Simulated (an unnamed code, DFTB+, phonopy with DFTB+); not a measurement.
## HfO2 (P4_2/mnm): cheap methods against DFT phonons

What does a cheap method lose on the vibrations of HfO2 (P4_2/mnm)?

Calculated with the unnamed code; DFT LDA, scalar-relativistic, plane waves, PAW (first level).

Most raw output is cut from this account.

## (1) The structure

Symmetry: P4_2/mnm, No. 136, tetragonal system. The conventional cell has a = 4.814 Å, b = 4.814 Å, c = 3.205 Å, α = 90.00°, β = 90.00°, γ = 90.00°. Nearest to Hf lie 6 O at 2.08 Å. Nearest to O lie 3 Hf at 2.08 Å. Farther neighbours and most contacts between anions are not listed.

Structure file:

```cif
data_structure
_symmetry_space_group_name_H-M 'P 1'
_symmetry_Int_Tables_number 1
_cell_length_a 4.8135
_cell_length_b 4.8135
_cell_length_c 3.2054
_cell_angle_alpha 90.000
_cell_angle_beta 90.000
_cell_angle_gamma 90.000
_cell_volume 74.27
loop_
_atom_site_label
_atom_site_type_symbol
_atom_site_fract_x
_atom_site_fract_y
_atom_site_fract_z
_atom_site_occupancy
Hf1 Hf 0.00000 0.00000 0.00000 1
Hf2 Hf 0.50000 0.50000 0.50000 1
O3 O 0.19496 0.80504 0.50000 1
O4 O 0.30504 0.30504 0.00000 1
O5 O 0.69496 0.69496 0.00000 1
O6 O 0.80504 0.19496 0.50000 1
```

## (2) A probe with smearing

A cheap run with smearing and empty bands tells whether the crystal has a gap, which sets the smearing width and the k meshes later on.

File input.yaml:

```yaml
crystal:
  lattice:
    - [4.81353299, 0.0, 0.0]
    - [0.0, 4.81353299, 0.0]
    - [0.0, 0.0, 3.20541541]
  atoms:
    - { symbol: Hf, position: [0.0, 0.0, 0.0] }
    - { symbol: Hf, position: [0.5, 0.5, 0.5] }
    - { symbol: O, position: [0.19495512, 0.80504488, 0.5] }
    - { symbol: O, position: [0.30504488, 0.30504488, 0.0] }
    - { symbol: O, position: [0.69495512, 0.69495512, 0.0] }
    - { symbol: O, position: [0.80504488, 0.19495512, 0.5] }
kpoints:
  mp_grid: { grid: [4, 4, 6] }
hamiltonian:
  xc: lda
scf:
  occupations: { method: gaussian, width: 0.1 }
output:
  forces: true
  stress: true
  eigenvalues: true
```

The run is started by

```sh
$ dft run input.yaml --threads 2 --pin off --max-ram 5120MiB --backend cpu --events-out ev --progress --plain --runs-dir out
```

Run time: 1.2 s. Hardware: 2 threads of AMD EPYC 9R45, shared host; peak memory 0.42 GiB.

Worked out from the results:

```yaml
pressure: -3.880 GPa
gap_on_the_k_mesh: 3.823 eV
volume_per_atom: 12.38 Å³
```

A gap of 3.8 eV opens on this mesh, so the crystal is taken as an insulator; the start stands at -3.9 GPa.

## (3) Relaxing the cell and atoms

Harmonic phonons need atoms free of forces, and the cell at zero pressure is wanted, so the reference level first brings cell and atoms to rest.

Edit input.yaml of step 2 so:

```diff
@@ -17,3 +17,3 @@
 scf:
-  occupations: { method: gaussian, width: 0.1 }
+  occupations: { method: gaussian, width: 0.02 }
 output:
@@ -22 +22,10 @@
   eigenvalues: true
+  write_density: true
+  write_potential: true
+  elf: true
+  volumetric_format: npy
+relax:
+  adjacent_minimum: "off"
+  f_tol: 0.005
+  max_steps: 80
+  cell: { stress_tol: 0.05 }
```

Elapsed: 6.7 s, on 2 threads; peak memory 0.47 GiB.

Step by step:

| step | energy less that of the first step (eV) | largest force component (eV/Å) | pressure (GPa) | volume (Å³) |
| --- | --- | --- | --- | --- |
| 1 | 0.0000 | 0.0255 | -3.88 | 74.27 |
| 2 | -0.0219 | 0.0060 | 0.93 | 72.85 |
| 3 | -0.0213 | 0.0086 | 0.01 | 73.10 |
| 4 | -0.0213 | 0.0062 | -0.01 | 73.11 |
| 5 | -0.0213 | 0.0000 | 0.00 | 73.11 |
| 6* | -0.0146 | 0.0000 | -0.15 | 73.11 |
| 7 | -0.0149 | 0.0001 | 0.00 | 73.06 |
| 8* | -0.0145 | 0.0000 | -0.01 | 73.06 |

Relaxation steps marked * repeat the geometry before them on a plane-wave basis chosen anew for their cell, so energy and pressure can jump there.

Forces are held to the 16 operations that the run works with; a distortion that breaks them can't arise in this run.

| conventional cell, symmetrised | before | after | change |
| --- | --- | --- | --- |
| a (Å) | 4.814 | 4.789 | -0.5 % |
| b (Å) | 4.814 | 4.789 | -0.5 % |
| c (Å) | 3.205 | 3.186 | -0.6 % |
| volume (Å³/atom) | 12.38 | 12.18 | -1.6 % |

The relaxed structure:

```xyz
6
Lattice="4.7888 0.0000 0.0000 0.0000 4.7888 0.0000 0.0000 0.0000 3.1859" Properties=species:S:1:pos:R:3 pbc="T T T"
Hf    0.0000    0.0000    0.0000
Hf    2.3944    2.3944    1.5930
O     0.9343    3.8545    1.5930
O     1.4601    1.4601    0.0000
O     3.3287    3.3287    0.0000
O     3.8545    0.9343    1.5930
```

Worked out from the results:

```yaml
pressure: -0.006807 GPa
gap_on_the_k_mesh: 3.877 eV
volume_per_atom: 12.18 Å³
```

## (4) Tight relaxation

Linear response wants forces and stress near zero, so the relaxation is tightened. Mesh or smearing change with it, which can move the cell a little.

File input.yaml:

```yaml
crystal:
  lattice:
    - [4.7888119655, 0.0, 0.0]
    - [0.0, 4.7888119655, 0.0]
    - [0.0, 0.0, 3.1859007158]
  atoms:
    - { symbol: Hf, position: [0.0, 0.0, 0.0] }
    - { symbol: Hf, position: [0.5, 0.5, 0.5] }
    - { symbol: O, position: [0.1951062554, 0.8048937446, 0.5] }
    - { symbol: O, position: [0.3048937446, 0.3048937446, 0.0] }
    - { symbol: O, position: [0.6951062554, 0.6951062554, 0.0] }
    - { symbol: O, position: [0.8048937446, 0.1951062554, 0.5] }
kpoints:
  mp_grid: { grid: [4, 4, 8] }
hamiltonian:
  xc: lda
scf:
  occupations: { method: fixed }
output:
  forces: true
  stress: true
  eigenvalues: true
relax:
  adjacent_minimum: "off"
  f_tol: 0.001
  max_steps: 60
  cell: { stress_tol: 0.01 }
```

Elapsed: 2.8 s, on 2 threads; peak memory 0.47 GiB.

Little changed from the start: no atom moved by 0.005 Å and no cell edge by 0.1 %.

Numbers from this step:

- pressure: 0.001116 GPa

The pressure is down to 0.001 GPa, small enough for phonons.

## (5) Linear response in the unnamed code

Linear response needs no supercell and no finite shift, so it serves as the reference. The response to a field is asked too, for the Born charges and infrared strengths. Its interpolated bands hold the LO-TO term, so only solved modes are compared with the displaced cells.

File input.yaml:

```yaml
crystal:
  lattice:
    - [4.7888534224, 0.0, 0.0]
    - [0.0, 4.7888534224, 0.0]
    - [0.0, 0.0, 3.1857595226]
  atoms:
    - { symbol: Hf, position: [0.0, 0.0, 0.0] }
    - { symbol: Hf, position: [0.5, 0.5, 0.5] }
    - { symbol: O, position: [0.1951099424, 0.8048900576, 0.5] }
    - { symbol: O, position: [0.3048900576, 0.3048900576, 0.0] }
    - { symbol: O, position: [0.6951099424, 0.6951099424, 0.0] }
    - { symbol: O, position: [0.8048900576, 0.1951099424, 0.5] }
kpoints:
  mp_grid: { grid: [4, 4, 8] }
hamiltonian:
  xc: lda
scf:
  occupations: { method: fixed }
output:
  eigenvalues: true
phonons:
  method: dfpt
  dielectric: true
  rigid_motions: translations
  qmesh: [2, 2, 4]
  temperatures: { t_max: 1000, t_step: 50 }
  qpath:
    path:
      - [[0.0, 0.0, 0.0], [0.0, 0.5, 0.0], [0.5, 0.5, 0.0], [0.0, 0.0, 0.0], [0.0, 0.0, 0.5], [0.0, 0.5, 0.5], [0.5, 0.5, 0.5], [0.0, 0.0, 0.5]]
      - [[0.0, 0.5, 0.0], [0.0, 0.5, 0.5]]
      - [[0.5, 0.5, 0.0], [0.5, 0.5, 0.5]]
    npoints: 12
```

Run time: 3.4 min. Hardware: 2 threads; peak memory 1.3 GiB.

Numbers from this step:

```
sum-rule residual before enforcement                         : 2.88e-5 eV/Å²
miss of the charge sum rule                                  : 0.005387 e
estimated error of the dielectric tensor                     : 0.01376
estimated error of the Born charges                          : 0.02822 e
lowest frequency on the path                                 : 0 cm⁻¹
share of modes beyond 3i cm⁻¹ on the dense interpolated mesh : 0
mean frequency                                               : 350 cm⁻¹
Debye temperature (second moment)                            : 755 K
logarithmic mean frequency                                   : 282.6 cm⁻¹
highest optical zone-centre mode (no LO-TO term)             : 806.9 cm⁻¹
lowest optical zone-centre mode                              : 93.54 cm⁻¹
mean high-frequency dielectric constant                      : 4.826
largest Born charge in size (third of the trace)             : 5.674 e
mean static dielectric constant                              : 27.37
```

Frequencies (cm⁻¹) at each irreducible wavevector; negative means imaginary. Frequencies by wavevector:

| q (fractions) | star | mode 1 | mode 2 | mode 3 | mode 4 | mode 16 | mode 17 | mode 18 |
| --- | --- | --- | --- | --- | --- | --- | --- | --- |
| 0 0 0 | 1 | 0 | 0 | 0 | 93.54 | 496.4 | 645.9 | 806.9 |
| 0 0 0.25 | 2 | 62.42 | 62.42 | 156.7 | 173.6 | 625.4 | 673.9 | 768.5 |
| 0 0 -0.5 | 1 | 82.16 | 82.16 | 145.7 | 145.7 | 577.4 | 698.3 | 698.3 |
| 0 -0.5 0 | 2 | 79.07 | 79.07 | 136 | 136 | 568.2 | 773.8 | 773.8 |
| 0 -0.5 0.25 | 4 | 109.8 | 109.8 | 122.6 | 122.6 | 577.3 | 726.5 | 726.5 |
| 0 -0.5 -0.5 | 2 | 78.56 | 78.56 | 113 | 113 | 577.1 | 684.5 | 684.5 |
| -0.5 -0.5 0 | 1 | 48.91 | 48.91 | 76.53 | 76.53 | 498.8 | 782.2 | 782.2 |
| -0.5 -0.5 0.25 | 2 | 62.04 | 62.04 | 165.6 | 165.6 | 520.3 | 746 | 746 |
| -0.5 -0.5 -0.5 | 1 | 57.52 | 57.52 | 159.5 | 159.5 | 519.5 | 708.4 | 708.4 |

No LO-TO term; unit eigenvectors of the mass-weighted matrix. The modes at Γ (shares of kinetic energy by element, %):

| mode | frequency (cm⁻¹) | Hf % | O % |
| --- | --- | --- | --- |
| 1 | 0.0 | 85 | 15 |
| 2 | 0.0 | 85 | 15 |
| 3 | 0.0 | 85 | 15 |
| 4 | 93.5 | 97 | 3 |
| 5 | 114.7 | 0 | 100 |
| 6 | 203.2 | 21 | 79 |
| 7 | 203.2 | 21 | 79 |
| 8 | 221.1 | 90 | 10 |
| 9 | 221.1 | 90 | 10 |
| 10 | 284.5 | 15 | 85 |
| 11 | 383.5 | 0 | 100 |
| 12 | 423.0 | 3 | 97 |
| 13 | 470.3 | 4 | 96 |
| 14 | 470.3 | 4 | 96 |
| 15 | 496.4 | 0 | 100 |
| 16 | 496.4 | 0 | 100 |
| 17 | 645.9 | 0 | 100 |
| 18 | 806.9 | 0 | 100 |

Displacements in mode 4 (93.5 cm⁻¹), the largest set to 1:
```
Hf1  0.00  0.00  1.00
Hf2  0.00  0.00 -1.00
O3   0.00  0.00  0.41
O4   0.00  0.00 -0.41
O5   0.00  0.00 -0.41
O6   0.00  0.00  0.41
```

Displacements in mode 13 (470.3 cm⁻¹), the largest set to 1:
```
Hf1 -0.02 -0.03  0.00
Hf2 -0.08 -0.08  0.00
O3  -0.43 -0.35  0.00
O4   1.00  0.97  0.00
O5   1.00  0.97  0.00
O6  -0.43 -0.35  0.00
```

Transverse modes. Lines of the infrared spectrum (strongest = 100):

| position (cm⁻¹) | label | IR intensity ((D/Å)²/amu), degenerate modes summed, relative |
| --- | --- | --- |
| 94 | B1u | 0.0 |
| 115 | B1g | 0.0 |
| 203 | Eu | 56 |
| 221 | Eu | 17 |
| 284 | A2u | 97 |
| 384 | A2g | 0.0 |
| 423 | B1u | 0.0 |
| 470 | Eu | 100 |
| 496 | Eg | 0.0 |
| 646 | A1g | 0.0 |
| 807 | B2g | 0.0 |

The lowest mode on the 2×2×4 mesh, acoustic ones at Γ apart, lies at 49 cm⁻¹.

## (6) Atoms to rest in the given cell, DFTB+ GFN1-xTB

The cell is kept, and the atoms are brought to rest at this level, so that the force constants belong to its own geometry. Extended tight binding keeps a minimal basis and fitted matrix elements, to save cost against DFT; its parameters were fitted to molecules.

This step: GFN1-xTB tight binding, periodic (DFTB+ 25.1).

File relax.py:

```python
import os
import numpy as np
from ase.io import read, write
from ase.units import Rydberg
from ase.calculators.dftb import Dftb
from ase.constraints import FixSymmetry
from ase.optimize import BFGS

def calculator(label):
    return Dftb(label=label, directory=label, kpts={'size': (4, 4, 8), 'gamma': True}, Hamiltonian_='xTB', Hamiltonian_Method='GFN1-xTB', Hamiltonian_SCCTolerance=1e-8, Hamiltonian_MaxSCCIterations=200, Hamiltonian_Filling='Fermi { Temperature [K] = 300 }', Hamiltonian_Mixer='Broyden { MixingParameter = 0.1 }')

atoms = read('POSCAR')
atoms.set_constraint(FixSymmetry(atoms))
atoms.calc = calculator('relax')
opt = BFGS(atoms, trajectory='relax.traj')
if not opt.run(fmax=0.002, steps=60):
    raise RuntimeError('relaxation not converged')
print('cell', atoms.cell.cellpar().round(4), 'volume per atom', round(atoms.get_volume() / len(atoms), 4))
atoms.set_constraint()
if not os.environ.get('OMPI_COMM_WORLD_RANK', '0').strip('0'):
    write('POSCAR_relaxed', atoms, format='vasp', direct=True, parallel=False)
```

File POSCAR:

```
Hf O 
 1.0000000000000000
     4.7888534223661301    0.0000000000000000    0.0000000000000000
     0.0000000000000000    4.7888534223661301    0.0000000000000000
     0.0000000000000000    0.0000000000000000    3.1857595226074245
 Hf  O  
   2   4
Direct
 -0.0000000000000000 -0.0000000000000000  0.0000000000000000
  0.4999999999999999  0.4999999999999999  0.5000000000000000
  0.1951099423695208  0.8048900576304790  0.5000000000000000
  0.3048900576304792  0.3048900576304792  0.0000000000000000
  0.6951099423695208  0.6951099423695208  0.0000000000000000
  0.8048900576304790  0.1951099423695208  0.5000000000000000
```

The run is started by

```sh
$ OMP_NUM_THREADS=2 python relax.py
```

Step by step:

| step | energy less that of the first step (eV) | largest force (eV/Å) |
| --- | --- | --- |
| 1 | 0.0000 | 0.3085 |
| 2 | -0.0053 | 0.2888 |
| 3 | -0.0472 | 0.0401 |
| 4 | -0.0481 | 0.0013 |

The atoms that moved most (Å):

| atom | dx | dy | dz | length |
| --- | --- | --- | --- | --- |
| O4 | -0.056 | -0.056 | 0.000 | 0.080 |
| O3 | 0.056 | -0.056 | 0.000 | 0.080 |
| O6 | -0.056 | 0.056 | 0.000 | 0.080 |
| O5 | 0.056 | 0.056 | 0.000 | 0.080 |

The relaxed structure:

```xyz
6
Lattice="4.7889 0.0000 0.0000 0.0000 4.7889 0.0000 0.0000 0.0000 3.1858" Properties=species:S:1:pos:R:3 pbc="T T T"
Hf    0.0000    0.0000    0.0000
Hf    2.3944    2.3944    1.5929
O     0.9906    3.7983    1.5929
O     1.4039    1.4039    0.0000
O     3.3850    3.3850    0.0000
O     3.7983    0.9906    1.5929
```

The free energy falls by 8.0 meV an atom, and the optimiser's largest gradient ends at 0.001 eV/Å.

## (7) Forces on displaced supercells, DFTB+ GFN1-xTB

Moving one atom of a 2×2×4 supercell by 0.03 Å and reading all forces gives a row of force constants; symmetry keeps the number of cells small.

File forces.py:

```python
import os
import numpy as np
from ase.io import read, write
from ase.units import Rydberg
from ase.calculators.dftb import Dftb
from glob import glob

def calculator(label):
    return Dftb(label=label, directory=label, kpts={'size': (2, 2, 2), 'gamma': True}, Hamiltonian_='xTB', Hamiltonian_Method='GFN1-xTB', Hamiltonian_SCCTolerance=1e-8, Hamiltonian_MaxSCCIterations=200, Hamiltonian_Filling='Fermi { Temperature [K] = 300 }', Hamiltonian_Mixer='Broyden { MixingParameter = 0.1 }')

forces = []
for name in sorted(glob('POSCAR-*')):
    atoms = read(name, format='vasp')
    atoms.calc = calculator(name.replace('POSCAR', 'disp'))
    forces.append(atoms.get_forces())
    print(name, 'energy', round(atoms.get_potential_energy(), 6), 'eV  largest force', round(float(abs(forces[-1]).max()), 5), 'eV/A', flush=True)
np.save('forces.npy', np.array(forces))
```

File POSCAR:

```
Hf O 
 1.0000000000000000
     4.7888533999999989    0.0000000000000000    0.0000000000000000
     0.0000000000000000    4.7888533999999989    0.0000000000000000
     0.0000000000000000    0.0000000000000000    3.1857594999999996
 Hf  O  
   2   4
Direct
  0.0000000000000000  0.0000000000000000  0.0000000000000000
  0.5000000000000000  0.5000000000000000  0.5000000000000000
  0.2068499000000000  0.7931500999999999  0.5000000000000000
  0.2931501000000000  0.2931501000000000  0.0000000000000000
  0.7068499000000000  0.7068499000000000  0.0000000000000000
  0.7931500999999999  0.2068499000000000  0.5000000000000000
```

File displace.py:

```python
import phonopy
from phonopy.interface.calculator import read_crystal_structure, write_supercells_with_displacements
cell, info = read_crystal_structure('POSCAR', interface_mode='vasp')
ph = phonopy.Phonopy(cell, supercell_matrix=[2, 2, 4], primitive_matrix='P')
ph.generate_displacements(distance=0.03)
write_supercells_with_displacements('vasp', ph.supercell, ph.supercells_with_displacements)
ph.save('phonopy_disp.yaml')
print(len(ph.supercells_with_displacements), 'displaced supercells of', len(ph.supercell), 'atoms')
```

The run is started by

```sh
$ python displace.py
$ OMP_NUM_THREADS=2 python forces.py
```

The largest force components lie between 0.071 and 0.19 eV/Å.

[end of part 1 of 3]

[Host names and launcher messages were left out of these logs when they were recorded.]

[Logs are printed without paths, hosts, clocks, repeated set-up lines and the standing remarks that a program may print on its own settings, such as how far it seeks lower states.]

[Hosts, paths, dates, database ids (printed as entryN), source tags and the programs' standing remarks are cut or masked in the printed files.]
